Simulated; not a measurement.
# MgI2 (layers cut from the bulk crystal): band gap by G0W0 on PBE, part 2 of 2

How far does one-shot GW move the PBE gap of MgI2 (layers cut from the bulk crystal)?

PBE, then G0W0 on it, plane waves, PAW. Known limits of the many-body steps: finite bands, screening cutoff and k mesh; no spin-orbit coupling in G0W0; screening cutoff under 40 eV in some runs.

So far. Step 2 (Relaxing the structure): The program's warnings for this run: band table not solved further. Step 3 (The PBE band structure): Over mesh and path the gap is 3.640 eV, from k = Γ to k = (0.500, 0.000, 0.000). The least direct gap found is 4.085 eV, at k = Γ.

### 4. One-shot GW

G0W0 replaces the xc potential by a self-energy built once from the orbitals of the start. Levels are corrected in the window of bands that the input names, at points of the mesh.

This step: G0W0 on PBE, plane waves, PAW; PAW set soft_1.

Input file input.yaml:

```yaml
crystal:
  lattice:
    - [4.1332292702, 0.0, 0.0]
    - [-2.0666146351, 3.5794815476, 0.0]
    - [0.0, 0.0, 29.9]
  atoms:
    - { symbol: I, position: [0.6666666667, 0.3333333333, 0.4437708976] }
    - { symbol: Mg, position: [0.0, 0.0, 0.5] }
    - { symbol: I, position: [0.3333333333, 0.6666666667, 0.5562291024] }
  periodic: [true, true, false]
kpoints:
  mp_grid: { grid: [6, 6, 1] }
hamiltonian:
  xc: pbe
  pseudopotentials: { kind: paw, paw: { folder: soft_1 } }
scf:
  occupations: { method: fixed }
  convergence: { dr2_threshold: 1.0e-10 }
gw:
  n_empty_bands: 526
  ecut_chi: 65.0
  qp_bands: [v2, c2]
  qp_kpoints: band_edges
  screening: { model: contour_deformation }
```

Run with:

```bash
> dft run input.yaml --threads 3 --pin off --max-ram 92160MiB --backend cuda --events-out ev --progress --plain --runs-dir out --devices 1 --max-vram 13GiB
```

Numbers of over 12 decimals in the logs are rounded to 6 here.

The log of the run:

```text
GPUs: using 1 of 1 available (devices: 1).
[...]
GPU FFT provider: cuFFT
GPU libraries: cuBLAS 13.8.2, cuFFT 12.4.0, cuSOLVER 12.3.4
Crystal: 3 atoms, lattice volume = 442.365 Å³
Basis set: ecut = 420 eV, 8547 PW (Γ)
Bands: 27, of which v1, the nominal top of the filled ones, is band 22 counted from 1 (21 counted from 0)
Symmetry: 12 space group operations
[...]
k-points: 7 of 36
[...]
GPU buffer pool allocated for 180000 grid points (all kernels)
[...]
SCF iter   9: F=-16953.011945 eV  HF=-16953.011945 eV  |F-HF|=2.91e-11  |Δ(HF+E_count)|=  7.20e-10  Δρ=3.07e-8  dr2=4.06e-12  ethr=1.00e-12  ⟨swp⟩=29.3  Hψ=1594  notcnv=0
SCF 1 converged in 9 iterations: F = -16953.011945 eV  dr2 = 4.06e-12
[...]
the band table was solved once the SCF had ended and its energy, with any forces and stress, was formed, with the checks that follow a solve (1205 applications of the Hamiltonian). They found nothing against the state; the energy, forces and stress were not computed again (output.eigenvalues in the input reference)
[...]
G₀W₀ screening: q 1/7
[... further progress lines ...]
SCF converged after 9 iterations
Free energy (F): -16953.011945 eV
[...]
Internal energy: -16953.011945 eV  (E = F + TS)
E sigma→0 (E₀):  -16953.011945 eV
Fermi energy:    -6.345027 eV
[...]
--- Band table (eV; the first three rows and the last of 7) ---
  k-point 0: bands = [... 18 lower, -6.6169, -6.6169, -6.3450, -6.3450, -2.2594, -1.3987 (-1.3987°), -0.3890 (-0.3961°), -0.3146, ... 1 higher]
  k-point 1: bands = [... 18 lower, -7.1518, -6.9378, -6.9118, -6.4373, -1.6067 (-1.6067°), -0.8617 (-0.8618°), -0.2717 (-0.2739°), -0.1581, ... 1 higher]
  k-point 2: bands = [... 18 lower, -7.9055, -7.3405, -6.9739, -6.6908, -2.2523, -0.8733, -0.3703 (-0.3702°), 0.5242, ... 1 higher]
  k-point 6: bands = [... 18 lower, -8.8179, -8.3294, -7.1620, -7.1620, -1.9237, 0.0585, 0.0585, 1.6953, ... 1 higher]
  ° read free of the cell's end (the report's vacuum.weakly_bound_levels)
--- G₀W₀: contour deformation, 6 samples at zero and on the imaginary axis and 2 off it, 36 q-points, 526 empty bands' worth ---
  eigenvalues of the whole cell's RPA ε∞ on this k-mesh (on a slab, of 1 + 4πα/V) = 1.1659, 1.7228, 1.7228; static W/v taken at q = 0 is 0.717881
  gw.qp_kpoints: band_edges: 6 of 7 stored k-points solved, in 1 pass; an edge of the gap read off the rows below is read off those points alone
    valence top: of the k-points left out ik 5 came nearest to being solved in a further pass, in band 22 (counted from 1, as in the quasiparticle table): it holds the edge there only if its correction is more favourable than any solved in that band by at least 0.605 eV; those differ by 0.137 eV
    conduction bottom: of the k-points left out ik 5 came nearest to being solved in a further pass, in band 23 (counted from 1, as in the quasiparticle table): it holds the edge there only if its correction is more favourable than any solved in that band by at least 0.659 eV; those differ by 0.171 eV
    ik  band        ε_KS         Σx   Σc(E_QP)       V_xc       Z   E_QP_lin       E_QP  E_QP is
     0    21     -6.3450   -17.7463     1.4741   -15.0420  0.8003    -7.5966    -7.5751  root
     0    22     -6.3450   -17.7463     1.4741   -15.0420  0.8003    -7.5966    -7.5751  root
     0    23     -2.2594    -6.3821    -2.9121   -10.2534  0.8374    -1.2899    -1.3002  root
     0    24     -1.3987    -5.5967    -3.1940    -9.6887  0.8281    -0.4910    -0.5007  root
     1    21     -6.9118   -17.2712     1.6053   -14.3645  0.7946    -8.2402    -8.2132  root
     1    22     -6.4373   -17.6704     1.5023   -14.9271  0.7993    -7.7006    -7.6782  root
     1    23     -1.6067    -7.1872    -3.0974   -11.3472  0.8241    -0.5298    -0.5442  root
     1    24     -0.8617    -4.2942    -2.8469    -7.9502  0.8402    -0.0447    -0.0527  root
     2    21     -6.9739   -17.0884     1.6681   -14.0599  0.7947    -8.3650    -8.3342  root
     2    22     -6.6908   -17.4657     1.5722   -14.6176  0.7966    -7.9916    -7.9666  root
     2    23     -2.2523    -6.4438    -3.1166   -10.5480  0.8206    -1.2529    -1.2647  root
     2    24     -0.8733    -4.5498    -2.9485    -8.3359  0.8361    -0.0271    -0.0357  root
     3    21     -7.1053   -16.9621     1.6943   -13.8964  0.7931    -8.5084    -8.4767  root
     3    22     -6.8184   -17.3794     1.6090   -14.4777  0.7952    -8.1375    -8.1111  root
     3    23     -2.7050    -6.3199    -2.9996   -10.2746  0.8237    -1.7395    -1.7499  root
     3    24     -0.8856    -5.3910    -3.1086    -9.4038  0.8283     0.0289     0.0187  root
     4    21     -7.1048   -17.0488     1.6710   -14.0311  0.7925    -8.4815    -8.4514  root
     4    22     -6.8016   -17.1981     1.6059   -14.2726  0.7965    -8.1489    -8.1213  root
     4    23     -1.5174    -7.6154    -3.3039   -12.0457  0.8110    -0.3735    -0.3911  root
     4    24     -0.3816    -3.3961    -2.5373    -6.6730  0.8498     0.3648     0.3580  root
     6    21     -7.1620   -17.0196     1.7155   -13.9368  0.7919    -8.5612    -8.5293  root
     6    22     -7.1620   -17.0196     1.7155   -13.9368  0.7919    -8.5612    -8.5293  root
     6    23     -1.9237    -6.8705    -3.1219   -11.0490  0.8171    -0.8528    -0.8672  root
     6    24      0.0585    -5.1873    -3.1466    -9.3033  0.8231     1.0418     1.0279  root
```

Elapsed: 48 s, on 1 × NVIDIA H100 80GB HBM3 (shared by 6 runs) with 3 threads of AMD EPYC 7R13 (Zen 3), shared host; peak memory 2.2 GiB; 79 s of CPU time.

This step gave:

```
bands summed                                    : 548
plane waves in the screening matrix             : 537
q-points in the mesh                            : 36
G0W0 gap over the corrected points              : 5.825 eV
k of the valence top                            : 0, 0, 0
k of the conduction bottom                      : 0, -0.5, 0
starting gap on the mesh                        : 3.640 eV
Z at the valence top                            : 0.8003
Z at the conduction bottom                      : 0.8237
least direct G0W0 gap over the corrected points : 6.275 eV
```

Over 6 of 7 irreducible mesh points the G0W0 gap is 5.825 eV, from k = Γ to k = (0.000, -0.500, 0.000). The PBE gap of this run on the mesh is 3.640 eV. The two states that bound the G0W0 gap lie that far apart at the start, so the correction of the gap is 5.825 − 3.640 = +2.185 eV.

Labels follow the order of the start: v1 is the top filled band, c1 the lowest empty one; levels that stay degenerate share a row, the window can cut a multiplet, doubted levels are not marked in this list, bands outside the window were not corrected, and the list may be a part of the corrected levels. Levels before and after the correction, in eV, zero at the valence-band top of each column:

|  | conduction bottom | valence top |
| --- | --- | --- |
| Kohn-Sham | 3.64 | 0.00 |
| G0W0 | 5.83 | 0.00 |

|  | level | occupation | energy (eV) |
| --- | --- | --- | --- |
| Kohn-Sham | Γ v2-v1 | 2 | 0.000 |
| Kohn-Sham | Γ c1 | 0 | 4.086 |
| Kohn-Sham | Γ c2 | 0 | 4.946 |
| Kohn-Sham | (0 -0.5 0) v2 | 2 | -0.760 |
| Kohn-Sham | (0 -0.5 0) v1 | 2 | -0.473 |
| Kohn-Sham | (0 -0.5 0) c1 | 0 | 3.640 |
| Kohn-Sham | (0 -0.5 0) c2 | 0 | 5.459 |
| G0W0 | Γ v2-v1 | 2 | 0.000 |
| G0W0 | Γ c1 | 0 | 6.275 |
| G0W0 | Γ c2 | 0 | 7.074 |
| G0W0 | (0 -0.5 0) v2 | 2 | -0.902 |
| G0W0 | (0 -0.5 0) v1 | 2 | -0.536 |
| G0W0 | (0 -0.5 0) c1 | 0 | 5.825 |
| G0W0 | (0 -0.5 0) c2 | 0 | 7.594 |

The parts of the quasiparticle energy for the two states that bound the G0W0 gap, in eV on the run's own scale (QP = start + Σx + Σc − Vxc, with Σc at the quasiparticle energy):

| edge | k | band | start | Σx | Σc | Vxc | Z | QP |
| --- | --- | --- | --- | --- | --- | --- | --- | --- |
| valence top | Γ | 21 | −6.345 | −17.746 | 1.474 | −15.042 | 0.800 | −7.575 |
| conduction bottom | (0.000, -0.500, 0.000) | 23 | −2.705 | −6.320 | −3.000 | −10.275 | 0.824 | −1.750 |

### 5. Spin-orbit coupling in PBE

This run has two-component orbitals with spin-orbit coupling.

This step: DFT, PBE with spin-orbit coupling, plane waves, PAW; PAW set soft_1.

Input file input.yaml:

```yaml
crystal:
  lattice:
    - [4.1332292702, 0.0, 0.0]
    - [-2.0666146351, 3.5794815476, 0.0]
    - [0.0, 0.0, 29.9]
  atoms:
    - { symbol: I, position: [0.6666666667, 0.3333333333, 0.4437708976] }
    - { symbol: Mg, position: [0.0, 0.0, 0.5] }
    - { symbol: I, position: [0.3333333333, 0.6666666667, 0.5562291024] }
  periodic: [true, true, false]
kpoints:
  mp_grid: { grid: [6, 6, 1] }
  band_path:
    path: [[0.0, 0.0, 0.0], [0.5, 0.0, 0.0], [0.3333333333, 0.3333333333, 0.0]]
    npoints: 1
hamiltonian:
  xc: pbe
  pseudopotentials: { kind: paw_fr, paw: { folder: soft_1 } }
scf:
  occupations: { method: fixed }
  n_extra_bands: 10
magnetization:
  noncollinear: true
  spin_orbit: true
output:
  eigenvalues: true
  forces: true
  stress: true
```

The log of the run:

```text
[...]
GPUs: using 1 of 1 available (devices: 1).
[...]
non-collinear run that drives no moment, with spin-orbit: no starting moment large enough to seed its density (crystal.atoms[].spin), no starting occupations that ask for one, no magnetisation constraint and no magnetic field, so the semilocal B_xc is pinned to zero
[...]
GPU FFT provider: cuFFT
GPU libraries: cuBLAS 13.8.2, cuFFT 12.4.0, cuSOLVER 12.3.4
Crystal: 3 atoms, lattice volume = 442.365 Å³
Basis set: ecut = 420 eV, 8547 PW (Γ), exchange–correlation on 60×60×400 points (8 copies of the dense FFT grid, shifted against one another)
Bands: 54, of which v1, the nominal top of the filled ones, is band 44 counted from 1 (43 counted from 0)
Symmetry: 12 space group operations + 12 with time reversal
[...]
k-points: 7 of 36
Projection manifold: j_resolved (fully-relativistic pseudo-atomic orbitals)
[...]
GPU buffer pool allocated for 180000 grid points (all kernels)
[...]
SCF iter   1: F=—  HF=-16959.251547 eV  |F-HF|=—  |Δ(HF+E_count)|=         —  Δρ=7.95e-3  dr2=5.43e-1  dr2_m=0.00e0 (ungated)  ethr=1.26e-3  |M|=0.00e0 ∫|m|=0.00e0 μB  |m|>n=0.0e0 m-floor=0.0e0 τ_xc=0.0e0  β_m=0.30  ⟨swp⟩=3.0  Hψ=1314  notcnv=0  defer=44
[...]
spin=Noncollinear: Resta preconditioning applied to the charge; magnetization (m_x, m_y, m_z) channels mix plain (no charge-response kernel on spin).
SCF iter   2: F=—  HF=-16959.150667 eV  |F-HF|=—  |Δ(HF+E_count)|=   1.01e-1  Δρ=5.22e-3  dr2=1.87e-1  dr2_m=0.00e0 (ungated)  ethr=1.23e-3  |M|=0.00e0 ∫|m|=0.00e0 μB  |m|>n=0.0e0 m-floor=0.0e0 τ_xc=0.0e0  β_m=0.51  ⟨swp⟩=3.1  Hψ=247  notcnv=0  defer=42
[...]
SCF iter   7: F=-16959.123380 eV  HF=-16959.123380 eV  |F-HF|=2.64e-9  |Δ(HF+E_count)|=   7.76e-7  Δρ=3.14e-6  dr2=6.36e-8  dr2_m=0.00e0 (ungated)  ethr=2.27e-10  |M|=0.00e0 ∫|m|=0.00e0 μB  |m|>n=0.0e0 m-floor=0.0e0 τ_xc=0.0e0  ⟨swp⟩=30.6  Hψ=1884  notcnv=0
SCF 1 converged in 7 iterations: F = -16959.123380 eV  dr2 = 6.36e-8
[...]
SCF converged after 7 iterations
Magnetization: |M| = 0.0000 μB,  M = (+0.0000, +0.0000, +0.0000) μB
Absolute magnetization: 0.0000 μB (∫|m|)
  site 0: m = (+0.0000, +0.0000, +0.0000) μB, |m| = 0.0000 μB  (R = 1.20 Å)
  site 1: m = (+0.0000, +0.0000, +0.0000) μB, |m| = 0.0000 μB  (R = 1.20 Å)
  site 2: m = (+0.0000, +0.0000, +0.0000) μB, |m| = 0.0000 μB  (R = 1.20 Å)
Free energy (F): -16959.123380 eV
[...]
Internal energy: -16959.123380 eV  (E = F + TS)
E sigma→0 (E₀):  -16959.123380 eV
Fermi energy:    -5.980411 eV
[...]
--- Forces (eV/Å), atoms counted from 1 ---
  atom   1  I     -0.00000000    -0.00000000    -0.09704162
  atom   2  Mg     0.00000000     0.00000000     0.00000000
  atom   3  I     -0.00000000     0.00000000     0.09704162
  max |Σ_I F_I| component: 4.63e-18 eV/Å
--- 2D stress c σ (N/m, compression-positive) ---
        0.878691       0.000000       0.000000
        0.000000       0.878691       0.000000
        0.000000       0.000000       0.000000
  P = ½ c Tr σ = 0.8787 N/m
--- Band table (eV; the first three rows and the last of 7) ---
  k-point 0: bands = [... 40 lower, -6.2657, -6.2657, -5.9804, -5.9804, -2.2476, -2.2476, -1.3904 (-1.3904°), -1.3904 (-1.3904°), ... 6 higher]
  k-point 1: bands = [... 40 lower, -6.6694, -6.6694, -6.2676, -6.2676, -1.5977 (-1.5977°), -1.5977 (-1.5977°), -0.8565 (-0.8565°), -0.8565 (-0.8565°), ... 6 higher]
  k-point 2: bands = [... 40 lower, -7.0614, -7.0614, -6.4854, -6.4854, -2.2423, -2.2423, -0.8684, -0.8684, ... 6 higher]
  k-point 6: bands = [... 40 lower, -7.1781, -7.1781, -7.0307, -7.0307, -1.9219, -1.9219, 0.0371, 0.0371, ... 6 higher]
  ° read free of the cell's end (the report's vacuum.weakly_bound_levels)
```

Run time: 9.4 s. Hardware: 1 × NVIDIA H100 80GB HBM3 (shared by 6 runs) with 3 threads; peak memory 1.1 GiB; 14 s of CPU time.

Numbers from this step:

```
gap                             : 3.286 eV
valence top at                  : Γ
conduction bottom at            : M
least direct gap                : 3.733 eV
cell height                     : 29.9 Å
thickness between outer atoms   : 3.363 Å
ionisation potential (top face) : 5.980 eV
electron affinity (top face)    : 2.694 eV
```

Over mesh and listed points the gap is 3.286 eV, from k = Γ to k = (0.500, 0.000, 0.000). The least direct gap found is 3.733 eV, at k = Γ. PBE+SOC against PBE: 3.286 − 3.640 = −0.354 eV, with the same mesh, set of files (read in its fully relativistic form for the spin-orbit run) and cutoff, and both edges at the same k points. The spin-orbit run sees mesh and listed points alone, so its gap is an upper bound: the coupling can move an edge off these points, and the change over the zone, its sign included where it is small, is not known.

### 6. The runs together

Each gap is the least one over the points named; times are wall times on shared hosts, not benchmarks. A G0W0 time includes the run's own self-consistent start. Runs with listed points see these and the mesh alone, so an edge that moves elsewhere is missed. Rows marked * are further runs, not shown as steps, whose inputs differ from the G0W0 step on the same start in the columns given; solver thresholds can differ too. Symmetry makes (0.500, 0.000, 0.000) and (0.000, -0.500, 0.000) one point.

| level | mesh | files, cutoff | bands summed, screening | points | gap (eV) | valence top | conduction bottom | least direct gap (eV) | time |
| --- | --- | --- | --- | --- | --- | --- | --- | --- | --- |
| PBE | 6×6×1 | soft_1 PAW, 420 eV | - | mesh and path | 3.640 | Γ | (0.500, 0.000, 0.000) | 4.085 | 7 s |
| PBE+SOC | 6×6×1 | soft_1 PAW, 420 eV | - | mesh and listed points | 3.286 | Γ | (0.500, 0.000, 0.000) | 3.733 | 9.4 s |
| G0W0@PBE* | 6×6×1 | soft_1 PAW, 420 eV | 238, 36 eV | 6 of 7 irreducible mesh points | 5.700 | Γ | (0.000, -0.500, 0.000) | 6.090 | 27 s |
| G0W0@PBE | 6×6×1 | soft_1 PAW, 420 eV | 548, 65 eV | 6 of 7 irreducible mesh points | 5.825 | Γ | (0.000, -0.500, 0.000) | 6.275 | 48 s |

### 7. What came out

```yaml
pbe_gap_over_mesh_and_path: 3.640 eV, from k = Γ to k = (0.500, 0.000, 0.000)
g0w0_pbe_gap_over_6_of_7_irreducible_mesh_points: 5.825 eV, from k = Γ to k = (0.000, -0.500, 0.000)
pbe_soc_gap_over_mesh_and_listed_points: 3.286 eV
gw_settings: 6×6×1 mesh, 526 empty bands, screening to 65 eV, PAW set soft_1 files
known_limits: finite bands, screening cutoff and k mesh; no spin-orbit coupling in G0W0; screening cutoff under 40 eV in some runs
```

Over 6 of 7 irreducible mesh points the G0W0 gap is 5.825 eV, from k = Γ to k = (0.000, -0.500, 0.000). The PBE gap of this run on the mesh is 3.640 eV. The two states that bound the G0W0 gap lie that far apart at the start, so the correction of the gap is 5.825 − 3.640 = +2.185 eV. The valence state moves by −7.575 − (−6.345) = −1.230 eV and the conduction state by −1.750 − (−2.705) = +0.955 eV, on the run's own scale; with 238 bands the edge states move by −0.913 and +1.146 eV, so the split between the edges depends on the bands and cutoff. Both edges that PBE shows over mesh and path lie at k points where levels were corrected. Levels at other points were not corrected, so a lower G0W0 gap elsewhere in the zone is not ruled out. From 238 bands and 36 eV to 548 bands and 65 eV the gap moves by 5.825 − 5.700 = +0.125 eV; bands and screening cutoff rise together, so their parts are not told apart. Two runs can't test a law of convergence, so the limit is not known. PBE+SOC against PBE: 3.286 − 3.640 = −0.354 eV, with the same mesh, set of files (read in its fully relativistic form for the spin-orbit run) and cutoff, and both edges at the same k points. The spin-orbit run sees mesh and listed points alone, so its gap is an upper bound: the coupling can move an edge off these points, and the change over the zone, its sign included where it is small, is not known. What spin-orbit coupling does to the G0W0 levels was not computed, so no sum with the G0W0 gap is formed. The G0W0 runs are scalar-relativistic. No pair of G0W0 runs that differ in the mesh alone is shown (6×6×1 is a supercell whose nearest images lie 25 Å apart), so the error from the mesh is not known here. G0W0 is shown with one set of atomic data (soft_1 PAW), so the error from the files is not known here. A screening cutoff under 40 eV is crude: G0W0@PBE with 238 bands at 36 eV.

[Paths, hosts, dates, memory and timing lines, banners, echoed tables and standing remarks are left out of the program output.]

[Logs are printed without paths, hosts, clocks, repeated set-up lines and the standing remarks that a program may print on its own settings, such as how far it seeks lower states.]

[Runs of the session that timed out or met a known fault of the program may be left out.]

[Cells called generated may have been cut or substituted from an entry of the Crystallography Open Database or the Materials Project.]

[Hosts, paths, dates, database ids (printed as entryN), source tags and the programs' standing remarks are cut or masked in the printed files.]
